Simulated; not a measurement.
# F_C in CaC2 (C2/c), charge 0

Wanted: the geometry of F_C at charge 0 in CaC2 (C2/c), and the states that it brings. We take a cell of 96 host atoms with 1 C taken out and 1 F put in.

Main program and level: unnamed code; plane-wave PAW DFT, LDA; relaxation and single points of a defect supercell.

**1. The starting structure**

The cell holds 96 atoms: 32 Ca, 63 C and 1 F. Cell: a = 12.844 Å, b = 10.272 Å, c = 14.411 Å, α = 99.7°, β = 105.6°, γ = 51.3°. It derives from CaC2 (space group C2/c). Nearest the centre at fractional (0.642, 0.430, 0.469): F62 at 0.00 Å, C90 at 1.25 Å, Ca4 at 2.51 Å, Ca51 at 2.57 Å, Ca50 at 2.68 Å, Ca78 at 2.78 Å, Ca77 at 3.03 Å, C44 at 3.24 Å.

The host's dielectric constants go in as inputs: principal values (3.92, 4.40, 4.47) for the electrons alone, principal values (8.51, 8.80, 9.54) with the ions, computed on the host (DFPT, LDA).

The cell's shortest repeat is 10.3 Å.

Spin is on, and the cell's moment is fixed at 1 μB.

**2. Relaxation, LDA**

The atoms start from small random displacements. Forces are taken at the zone centre alone. The electron count is odd, so at least one spin is unpaired; this run locks the moment at 1 μB.

The input, q0_M1.relax/input.yaml:

```yaml
crystal:
  lattice:
    - [6.42145824, 0.0, 0.0948759]
    - [6.42145824, 8.01689808, 0.0948759]
    - [-2.03853787, 0.0, 6.91109613]
  atoms:
    - { symbol: Ca, position: [0.08359994, 0.91640006, 0.75] }
    - { symbol: Ca, position: [0.33359994, 0.16640006, 0.75] }
    - { symbol: Ca, position: [0.58359994, 0.41640006, 0.75] }
    - { symbol: Ca, position: [0.83359994, 0.66640006, 0.75] }
    - { symbol: Ca, position: [0.16640006, 0.33359994, 0.25] }
    - { symbol: Ca, position: [0.41640006, 0.58359994, 0.25] }
    - { symbol: Ca, position: [0.66640006, 0.83359994, 0.25] }
    - { symbol: Ca, position: [0.91640006, 0.08359994, 0.25] }
    - { symbol: C, position: [0.10607376, 0.68032536, 0.56119787] }
    - { symbol: C, position: [0.35607376, 0.93032536, 0.56119787] }
    - { symbol: C, position: [0.60607376, 0.18032536, 0.56119787] }
    - { symbol: C, position: [0.85607376, 0.43032536, 0.56119787] }
    - { symbol: C, position: [0.03327553, 0.18032536, 0.93880213] }
    - { symbol: C, position: [0.28327553, 0.43032536, 0.93880213] }
    - { symbol: C, position: [0.53327553, 0.68032536, 0.93880213] }
    - { symbol: C, position: [0.78327553, 0.93032536, 0.93880213] }
    - { symbol: C, position: [0.21672447, 0.06967464, 0.06119787] }
    - { symbol: C, position: [0.46672447, 0.31967464, 0.06119787] }
    - { symbol: C, position: [0.71672447, 0.56967464, 0.06119787] }
    - { symbol: C, position: [0.96672447, 0.81967464, 0.06119787] }
    - { symbol: C, position: [0.14392624, 0.56967464, 0.43880213] }
    - { symbol: C, position: [0.39392624, 0.81967464, 0.43880213] }
    - { symbol: C, position: [0.64392624, 0.06967464, 0.43880213] }
    - { symbol: C, position: [0.89392624, 0.31967464, 0.43880213] }
  supercell: [2, 1, 2]
  defects: [{ substitution: { at: 61, symbol: F } }]
basis:
  ecutwfc: 420
  xc_grid: 2
hamiltonian:
  xc: lda
kpoints:
  mp_grid: { grid: [1, 1, 1] }
magnetization:
  spin_polarized: true
  initial_magnetization: 1
  spin_locking: { lock_magnetization: hard }
scf:
  occupations: { method: fixed }
  max_iter: 80
output:
  forces: true
  charged_corrections:
    epsilon: [[3.98, 0.0, 0.16], [0.0, 4.47, 0.0], [0.16, 0.0, 4.34]]
    static_epsilon: [[8.94, 0.0, -0.29], [0.0, 8.51, 0.0], [-0.29, 0.0, 9.4]]
relax:
  f_tol: 0.02
  max_steps: 80
  random_displacement: { seed: 6405 }
checkpoint:
  write: "../q0_M1.relax.run"
  compress: false
  write_wavefunctions: true
  write_every: 100000
```

Started as:

```bash
> dft run input.yaml --threads 4 --pin off --max-ram 6594MiB --backend cpu --events-out ev --progress --plain --runs-dir out
```

Numbers of over 12 decimals in the logs are rounded to 6 here.

The program printed:

```text
[... repeated set-up lines and file paths are left out, and long positions are rounded to six places ...]
Engine: dft, aarch64-unknown-linux-gnu
Pseudopotentials: kind: paw
Pseudopotential: Ca, paw, valence charge 10, recommended cutoff 420 eV (normal), Ca.paw
Pseudopotential: C, paw, valence charge 4, recommended cutoff 420 eV (normal), C.paw
Pseudopotential: F, paw, valence charge 7, recommended cutoff 420 eV (normal), F.paw
Functional definition: SPW92
  exchange = slater_x
  correlation = pw_c
Crystal: 96 atoms, lattice volume = 1429.340 Å³
Basis set: ecut = 420 eV, 27923 PW (Γ), exchange–correlation on 180×144×200 points (8 copies of the dense FFT grid, shifted against one another)
Bands: 386, of which v1, the nominal top of the filled ones, is band 290 counted from 1 (289 counted from 0)
Symmetry: 1 space group operations
k-points: 1
Non-local potential: Ca, projectors of the file, l = 0: 3, l = 1: 2, l = 2: 2
Non-local potential: C, projectors of the file, l = 0: 2, l = 1: 2, l = 2: 1
Non-local potential: F, projectors of the file, l = 0: 2, l = 1: 2, l = 2: 1
PAW form: soft (Blöchl's): semilocal exchange-correlation on the pseudo side does not see the compensation charge
PAW frozen core: Ca, regenerated for the run's functional, and the local potential with it (the file was generated under x = pbe(κ = 0.804, μ = 0.219515), c = pbe(β = 0.066725))
PAW frozen core: C, regenerated for the run's functional, and the local potential with it (the file was generated under x = pbe(κ = 0.804, μ = 0.219515), c = pbe(β = 0.066725))
PAW frozen core: F, regenerated for the run's functional, and the local potential with it (the file was generated under x = pbe(κ = 0.804, μ = 0.219515), c = pbe(β = 0.066725))
PAW one-centre angular grid: Ca, 110 points (default); XC on 64 Gauss nodes
PAW one-centre angular grid: C, 110 points (default); XC on 64 Gauss nodes
PAW one-centre angular grid: F, 110 points (default); XC on 64 Gauss nodes
Initial density: superposition of atomic densities (chi_scale 0.1, normalization cell, long waves kept (reshape's long-wave potential 0.73 eV rms))
Starting moments: Σ|m| = 1 μB on 96 of 96 sites
Initial wavefunctions: pseudopotential atomic-orbital guess
Functional: x = slater, c = lda
SCF iter   1: F=—  HF=-72915.045006 eV  |F-HF|=—  |Δ(HF+E_count)|=         —  Δρ=8.14e-2 (↑8.13e-2 ↓8.14e-2)  dr2=8.48e2  dr2_m=9.20e-3  M=1.000 μB ∫|m|=1.012 μB  β_m=0.30  ethr=3.10e-3  ⟨swp⟩=5.0  Hψ=2250  notcnv=0  defer=186
preconditioner: auto → Resta (q_TF=auto, 2.347 Å⁻¹)  ε∞=4.3  [insulator: Δε(μ)=0.008 eV  Ē_g=9.522 eV  n_scr=306 (ndim 8)  ℏωp=17.3 eV  f_vac=0.000  ε∞_Penn≈4.3]
spin=Collinear: Resta preconditioning applied to the charge; magnetization (m = ρ↑ − ρ↓) channel mixes plain (no charge-response kernel on spin).
SCF iter   2: F=—  HF=-72829.948221 eV  |F-HF|=—  |Δ(HF+E_count)|=    8.51e1  Δρ=3.76e-2 (↑3.76e-2 ↓3.58e-2)  dr2=6.09e1  dr2_m=3.22e-1  M=1.000 μB ∫|m|=1.031 μB  β_m=0.30  ethr=3.10e-3  ⟨swp⟩=8.0  Hψ=3773  notcnv=0  defer=187
SCF iter   3: F=—  HF=-72817.920502 eV  |F-HF|=—  |Δ(HF+E_count)|=    1.20e1  Δρ=2.29e-2 (↑2.29e-2 ↓2.22e-2)  dr2=2.33e1  dr2_m=1.64e-1  M=1.000 μB ∫|m|=1.045 μB  β_m=0.54  ethr=3.10e-3  ⟨swp⟩=4.0  Hψ=1317  notcnv=0  defer=186
SCF iter   4: F=—  HF=-72810.432124 eV  |F-HF|=—  |Δ(HF+E_count)|=    7.49e0  Δρ=8.16e-3 (↑7.14e-3 ↓8.16e-3)  dr2=6.38e0  dr2_m=1.25e-2  M=1.000 μB ∫|m|=1.339 μB  β_m=0.65  ethr=3.10e-3  ⟨swp⟩=5.0  Hψ=1455  notcnv=0  defer=186
SCF iter   5: F=—  HF=-72809.856924 eV  |F-HF|=—  |Δ(HF+E_count)|=   5.75e-1  Δρ=5.13e-3 (↑5.13e-3 ↓4.63e-3)  dr2=2.11e0  dr2_m=4.43e-3  M=1.000 μB ∫|m|=1.216 μB  β_m=0.59  ethr=1.10e-3  ⟨swp⟩=4.5  Hψ=1331  notcnv=0  defer=187
SCF iter   6: F=—  HF=-72809.552443 eV  |F-HF|=—  |Δ(HF+E_count)|=   3.04e-1  Δρ=1.89e-3 (↑1.89e-3 ↓1.40e-3)  dr2=1.37e-1  dr2_m=9.77e-3  M=1.000 μB ∫|m|=1.493 μB  β_m=0.67  ethr=3.64e-4  ⟨swp⟩=4.5  Hψ=1222  notcnv=0  defer=187
SCF iter   7: F=—  HF=-72809.533575 eV  |F-HF|=—  |Δ(HF+E_count)|=   1.89e-2  Δρ=9.88e-4 (↑9.88e-4 ↓7.36e-4)  dr2=2.70e-2  dr2_m=5.33e-3  M=1.000 μB ∫|m|=1.645 μB  β_m=0.76  ethr=2.37e-5  ⟨swp⟩=4.5  Hψ=1318  notcnv=0  defer=189
SCF iter   8: F=—  HF=-72809.537119 eV  |F-HF|=—  |Δ(HF+E_count)|=   3.54e-3  Δρ=7.40e-4 (↑2.32e-4 ↓7.40e-4)  dr2=3.02e-2  dr2_m=2.18e-3  M=1.000 μB ∫|m|=1.815 μB  β_m=0.81  ethr=4.67e-6  ⟨swp⟩=4.5  Hψ=1248  notcnv=0  defer=189
SCF iter   9: F=—  HF=-72809.536381 eV  |F-HF|=—  |Δ(HF+E_count)|=   7.38e-4  Δρ=3.00e-4 (↑2.05e-4 ↓3.00e-4)  dr2=4.34e-3  dr2_m=3.65e-4  M=1.000 μB ∫|m|=1.833 μB  β_m=0.81  ethr=4.67e-6  ⟨swp⟩=3.5  Hψ=1119  notcnv=0  defer=189
SCF iter  10: F=—  HF=-72809.538617 eV  |F-HF|=—  |Δ(HF+E_count)|=   2.24e-3  Δρ=1.38e-4 (↑7.55e-5 ↓1.38e-4)  dr2=1.69e-3  dr2_m=2.41e-5  M=1.000 μB ∫|m|=1.864 μB  β_m=0.79  ethr=7.49e-7  ⟨swp⟩=3.5  Hψ=1295  notcnv=0  defer=189
SCF iter  11: F=—  HF=-72809.538456 eV  |F-HF|=—  |Δ(HF+E_count)|=   1.61e-4  Δρ=3.42e-5 (↑3.42e-5 ↓3.22e-5)  dr2=9.99e-5  dr2_m=2.12e-6  M=1.000 μB ∫|m|=1.858 μB  β_m=0.71  ethr=2.91e-7  ⟨swp⟩=2.5  Hψ=911  notcnv=0  defer=189
SCF iter  12: F=—  HF=-72809.538447 eV  |F-HF|=—  |Δ(HF+E_count)|=   9.02e-6  Δρ=2.01e-5 (↑1.34e-5 ↓2.01e-5)  dr2=1.09e-5  dr2_m=1.74e-6  M=1.000 μB ∫|m|=1.855 μB  β_m=0.75  ethr=1.73e-8  ⟨swp⟩=2.5  Hψ=897  notcnv=0  defer=189
SCF iter  13: F=—  HF=-72809.538448 eV  |F-HF|=—  |Δ(HF+E_count)|=   1.10e-6  Δρ=7.36e-6 (↑4.89e-6 ↓7.36e-6)  dr2=1.78e-6  dr2_m=2.43e-7  M=1.000 μB ∫|m|=1.853 μB  β_m=0.87  ethr=1.73e-9  ⟨swp⟩=5.0  Hψ=1904  notcnv=0
SCF iter  14: F=-72809.538447 eV  HF=-72809.538448 eV  |F-HF|=1.18e-6  |Δ(HF+E_count)|=   2.78e-7  Δρ=4.23e-6 (↑4.23e-6 ↓4.12e-6)  dr2=1.41e-6  dr2_m=8.78e-9  M=1.000 μB ∫|m|=1.852 μB  ethr=3.08e-10  ⟨swp⟩=4.5  Hψ=1655  notcnv=0
SCF 1 converged in 14 iterations: F = -72809.538447 eV  dr2 = 1.41e-6
  greatest PAW one-centre occupation: 0.996 electrons in one spin orbital (limit 2), on the Ca atom at site 76 (counted from 0), in its partial waves of l = 0
relax step   1: F+E_penalty+E_count = -72809.53844722 eV  Δ(F+E_penalty+E_count) = +0.000e0 eV  max|allowed force component| = 1.080e1 eV/Å  Δτ_max = 0.0000 Å  (14 SCF iters, dr2 threshold 1.00e-5 eV, accepted)
[... the SCF cycles and remarks between the steps are left out from here to the last step ...]
relax step   2: F+E_penalty+E_count = -72815.90133919 eV  Δ(F+E_penalty+E_count) = -6.363e0 eV  max|allowed force component| = 1.467e0 eV/Å  Δτ_max = 0.1947 Å  (9 SCF iters, dr2 threshold 1.00e-4 eV, accepted)
relax step   3: F+E_penalty+E_count = -72816.29090764 eV  Δ(F+E_penalty+E_count) = -3.896e-1 eV  max|allowed force component| = 1.049e0 eV/Å  Δτ_max = 0.1319 Å  (7 SCF iters, dr2 threshold 1.00e-4 eV, accepted)
relax step   4: F+E_penalty+E_count = -72816.44180160 eV  Δ(F+E_penalty+E_count) = -1.509e-1 eV  max|allowed force component| = 3.621e-1 eV/Å  Δτ_max = 0.1909 Å  (8 SCF iters, dr2 threshold 6.87e-5 eV, accepted)
relax step   5: F+E_penalty+E_count = -72816.46993480 eV  Δ(F+E_penalty+E_count) = -2.813e-2 eV  max|allowed force component| = 9.934e-2 eV/Å  Δτ_max = 0.0685 Å  (7 SCF iters, dr2 threshold 1.56e-5 eV, accepted)
relax step   6: F+E_penalty+E_count = -72816.45829981 eV  Δ(F+E_penalty+E_count) = +1.163e-2 eV  max|allowed force component| = 1.730e-1 eV/Å  Δτ_max = 0.1167 Å  (9 SCF iters, dr2 threshold 7.43e-7 eV, rejected (line search))
SCF iter   1: F=—  HF=-72816.558538 eV  |F-HF|=—  |Δ(HF+E_count)|=         —  Δρ=2.59e-3 (↑2.57e-3 ↓2.59e-3)  dr2=2.52e-1  dr2_m=2.86e-3  M=1.000 μB ∫|m|=1.725 μB  β_m=0.30  ethr=5.12e-4  ⟨swp⟩=5.0  Hψ=1478  notcnv=0  defer=187
SCF iter   2: F=—  HF=-72816.507756 eV  |F-HF|=—  |Δ(HF+E_count)|=   5.08e-2  Δρ=1.68e-3 (↑1.68e-3 ↓1.68e-3)  dr2=9.99e-2  dr2_m=1.42e-3  M=1.000 μB ∫|m|=1.762 μB  β_m=0.53  ethr=4.35e-5  ⟨swp⟩=2.0  Hψ=1051  notcnv=0  defer=188
SCF iter   3: F=—  HF=-72816.479985 eV  |F-HF|=—  |Δ(HF+E_count)|=   2.78e-2  Δρ=8.88e-4 (↑5.28e-4 ↓8.88e-4)  dr2=5.74e-2  dr2_m=9.88e-4  M=1.000 μB ∫|m|=1.669 μB  β_m=0.44  ethr=1.73e-5  ⟨swp⟩=3.0  Hψ=1247  notcnv=0  defer=189
SCF iter   4: F=—  HF=-72816.474275 eV  |F-HF|=—  |Δ(HF+E_count)|=   5.71e-3  Δρ=2.30e-4 (↑2.07e-4 ↓2.30e-4)  dr2=2.18e-3  dr2_m=5.26e-5  M=1.000 μB ∫|m|=1.765 μB  β_m=0.47  ethr=9.91e-6  ⟨swp⟩=3.0  Hψ=862  notcnv=0  defer=189
SCF iter   5: F=—  HF=-72816.474110 eV  |F-HF|=—  |Δ(HF+E_count)|=   1.65e-4  Δρ=9.84e-5 (↑9.79e-5 ↓9.84e-5)  dr2=3.13e-4  dr2_m=8.89e-6  M=1.000 μB ∫|m|=1.751 μB  β_m=0.59  ethr=3.77e-7  ⟨swp⟩=2.0  Hψ=1080  notcnv=0  defer=182
SCF iter   6: F=—  HF=-72816.474043 eV  |F-HF|=—  |Δ(HF+E_count)|=   6.68e-5  Δρ=2.08e-5 (↑1.89e-5 ↓2.08e-5)  dr2=2.07e-5  dr2_m=7.17e-7  M=1.000 μB ∫|m|=1.754 μB  β_m=0.65  ethr=5.40e-8  ⟨swp⟩=2.0  Hψ=1111  notcnv=0  defer=176
SCF iter   7: F=—  HF=-72816.476546 eV  |F-HF|=—  |Δ(HF+E_count)|=   2.50e-3  Δρ=9.02e-6 (↑8.77e-6 ↓9.02e-6)  dr2=4.08e-6  dr2_m=8.29e-8  M=1.000 μB ∫|m|=1.754 μB  β_m=0.67  ethr=3.58e-9  ⟨swp⟩=2.0  Hψ=1199  notcnv=0  defer=176
SCF iter   8: F=—  HF=-72816.476545 eV  |F-HF|=—  |Δ(HF+E_count)|=   1.01e-7  Δρ=3.72e-6 (↑3.72e-6 ↓3.69e-6)  dr2=6.77e-7  dr2_m=1.12e-8  M=1.000 μB ∫|m|=1.754 μB  β_m=0.67  ethr=7.04e-10  ⟨swp⟩=2.0  Hψ=1111  notcnv=0  defer=176
iter 9 did not close the SCF: its close was put off for a magnetic moment that had not settled (scf_convergence_deferred on its scf_iter line)
SCF iter   9: F=-72816.476545 eV  HF=-72816.476545 eV  |F-HF|=3.35e-9  |Δ(HF+E_count)|=   2.48e-8  Δρ=8.50e-7 (↑7.96e-7 ↓8.50e-7)  dr2=2.87e-8  dr2_m=2.35e-9  M=1.000 μB ∫|m|=1.754 μB  β_m=0.73  ethr=1.73e-11  ⟨swp⟩=2.0  Hψ=2470  notcnv=0
SCF iter  10: F=-72816.476545 eV  HF=-72816.476545 eV  |F-HF|=6.27e-9  |Δ(HF+E_count)|=   6.48e-9  Δρ=4.58e-7 (↑3.52e-7 ↓4.58e-7)  dr2=9.50e-9  dr2_m=6.45e-10  M=1.000 μB ∫|m|=1.754 μB  ethr=4.95e-12  ⟨swp⟩=1.0  Hψ=1891  notcnv=0
SCF 7 converged in 10 iterations: F = -72816.476545 eV  dr2 = 9.50e-9
relax step   7: F+E_penalty+E_count = -72816.47654546 eV  Δ(F+E_penalty+E_count) = -6.611e-3 eV  max|allowed force component| = 1.586e-2 eV/Å  Δτ_max = 0.0579 Å  (10 SCF iters, accepted)
NSCF: frozen V_eff on 1 k-points
the band table was solved once a step of the walk had ended and its energy, with any forces and stress, was formed, with the checks that follow a solve (3553 applications of the Hamiltonian). They found nothing against the state; [...]
SCF converged after 10 iterations
Stability checked in part: among states of this total moment the steps that led to this state did not find it unstable. No probe was made; neither looks for a lower state of another moment (fixed_total_moment; see scf.lower_state_search)
Magnetization: 1.0000 μB (290.0000 up, 289.0000 down)
Absolute magnetization: 1.7614 μB (∫|ρ↑−ρ↓|, with the PAW one-centre terms)
Spin contamination: 0.2328 ħ² per cell (⟨S²⟩ above its minimum at these occupations)
Per-site moments (μB) at R_I (Å): [(-0.00238659, 1.033671), (-0.00169793, 1.038165), (-0.00185402, 1.030382), [... 93 left out ...]
Free energy (F): -72816.476545 eV
Harris-Foulkes:  -72816.476545 eV  (|F-HF|=6.27e-9)
Internal energy: -72816.476545 eV  (E = F + TS)
E sigma→0 (E₀):  -72816.476545 eV
Fermi energy:    6.213248 (↑ 5.571948, ↓ 6.213248) eV
--- Per-component energies (eV) ---
  E_band       = -4567.556741
  E_kinetic    = 14589.017095
  E_local      = -30293.624722  (includes V_loc(G=0)·N_el)
  E_nonlocal   = 4059.485259
  E_hartree    = 9460.811781
  E_xc         = -7372.315694
  E_vxc        = -9226.641100  (∫ρ·V_xc dr)
  E_paw        = -32063.459456  (= ΣΔE_a)
  E_vpaw       = -2617.420345  (= ΣTr[D̂ρ^β])
  E_aug_tail   = 0.002344  (compensation charges beyond the density's cutoff)
  E_ewald      = -31209.526157
  E_core_change = 13.133004  (= ΣΔE_core)
  E_smearing   = -0.000000  (= −TS)
  E_closure    = -0.000000  (closes the sum)
  Σ components = -72816.476545   (vs F -72816.476545, Δ=0.00e0)
--- Forces (eV/Å), atoms counted from 1 ---
  atom   1  Ca     0.00189411    -0.00362504     0.00223009
  atom   2  Ca    -0.00085057    -0.00127015     0.00036332
  [... 1 atom left out ...]
  atom   4  Ca     0.00140332    -0.00418435     0.00330972
  [... 7 atoms left out ...]
  atom  12  C     -0.00125932    -0.00782657    -0.00775190
  [... 30 atoms left out ...]
  atom  43  C     -0.00700622     0.00390537    -0.00985009
  atom  44  C      0.00056328     0.00545761     0.01090078
  [... 5 atoms left out ...]
  atom  50  Ca    -0.00722750    -0.00248188     0.00561651
  atom  51  Ca    -0.00084491    -0.00728295    -0.00201317
  [... 10 atoms left out ...]
  atom  62  F     -0.00296345     0.01057310    -0.00017924
  [... 14 atoms left out ...]
  atom  77  Ca    -0.00682550     0.00145190     0.00012773
  atom  78  Ca    -0.00276736     0.00031823    -0.01433015
  [... 11 atoms left out ...]
  atom  90  C      0.01046784    -0.01571551     0.00941502
  [... 6 atoms left out ...]
  max |Σ_I F_I| component: 5.62e-5 eV/Å
--- Band table (eV) ---
  k-point 0 ↑: bands = ["-33.3718", "-33.1390", "-33.0157", "-32.9568", [... 378 left out ...] "11.8253", "11.8348", "11.8450", "11.8499"]
  k-point 0 ↓: bands = ["-33.3734", "-33.1396", "-33.0068", "-32.9584", [... 378 left out ...] "11.8255", "11.8389", "11.8462", "11.8501"]
--- Relaxed structure (7 steps of the walk, 6 accepted, 0 SCFs on fresh bases) ---
  F+E_penalty+E_count = -72816.47654546 eV   max|allowed force component| = 1.586e-2 eV/Å
  atoms:
    - { symbol: Ca, position: [0.041031, 0.916102, 0.376410] }
    - { symbol: Ca, position: [0.168075, 0.165922, 0.376622] }
    [... 1 atom left out ...]
    - { symbol: Ca, position: [0.408652, 0.675494, 0.371749] }
    [... 7 atoms left out ...]
    - { symbol: C, position: [0.433992, 0.429315, 0.283929] }
    [... 30 atoms left out ...]
    - { symbol: C, position: [0.363966, 0.564492, 0.527972] }
    - { symbol: C, position: [0.487540, 0.810349, 0.527845] }
    [... 5 atoms left out ...]
    - { symbol: Ca, position: [0.667962, 0.164116, 0.380011] }
    - { symbol: Ca, position: [0.797673, 0.416841, 0.370396] }
    [... 10 atoms left out ...]
    - { symbol: F, position: [0.643390, 0.442523, 0.449048] }
    [... 14 atoms left out ...]
    - { symbol: Ca, position: [0.581647, 0.331726, 0.629256] }
    - { symbol: Ca, position: [0.710471, 0.584249, 0.630075] }
    [... 11 atoms left out ...]
    - { symbol: C, position: [0.725516, 0.325584, 0.529034] }
    [... 6 atoms left out ...]
```

Run time: 5.9 min. Hardware: 4 threads of Arm Neoverse N1, shared host; peak memory 3.1 GiB.

Relaxation path:

```csv
step,energy less that of the first step (eV),largest force component (eV/Å)
1,0.0000,10.7965
2,-6.3629,1.4673
3,-6.7525,1.0485
4,-6.9034,0.3621
5,-6.9315,0.0993
6,-6.9199,0.1730
7,-6.9381,0.0159
```

Relaxation step 6 was tried and not accepted.

The atoms that moved most (Å, from the sites as typed, ahead of the random displacement, the mean shift of all atoms taken out):

```csv
atom,dx,dy,dz,length
F62,0.181,0.094,-0.282,0.348
Ca51,0.094,-0.001,-0.064,0.114
Ca4,-0.036,0.069,-0.047,0.091
C44,0.002,-0.079,-0.040,0.088
Ca77,-0.052,-0.019,0.057,0.079
C90,-0.059,0.043,-0.024,0.077
Ca80,-0.007,0.056,-0.052,0.077
C43,0.047,-0.046,-0.038,0.075
```

The largest force component ends at 0.0159 eV/Å, within the tolerance of 0.02 eV/Å. The energy fell by 6.94 eV, counted from the randomly displaced start.

Neighbours of F62 at the end:

```
atom  distance (Å)
 C90         1.453
Ca51         2.395
 Ca4         2.475
Ca50         2.711
Ca78         2.958
 C12         3.134
 C44         3.146
 C57         3.166
```

(Part 1 of 2 ends here.)

[Logs are printed without paths, hosts, clocks, repeated set-up lines and the standing remarks that a program may print on its own settings, such as how far it seeks lower states.]

[Hosts, paths, dates, database ids (printed as entryN), source tags and the programs' standing remarks are cut or masked in the printed files.]

[A defect's name tells the site on which it was built; relaxed atoms can leave that site.]

[For some hosts the program warned that the k-mesh of the response run may be too coarse for force constants and the static dielectric constant; such warnings are not shown here.]
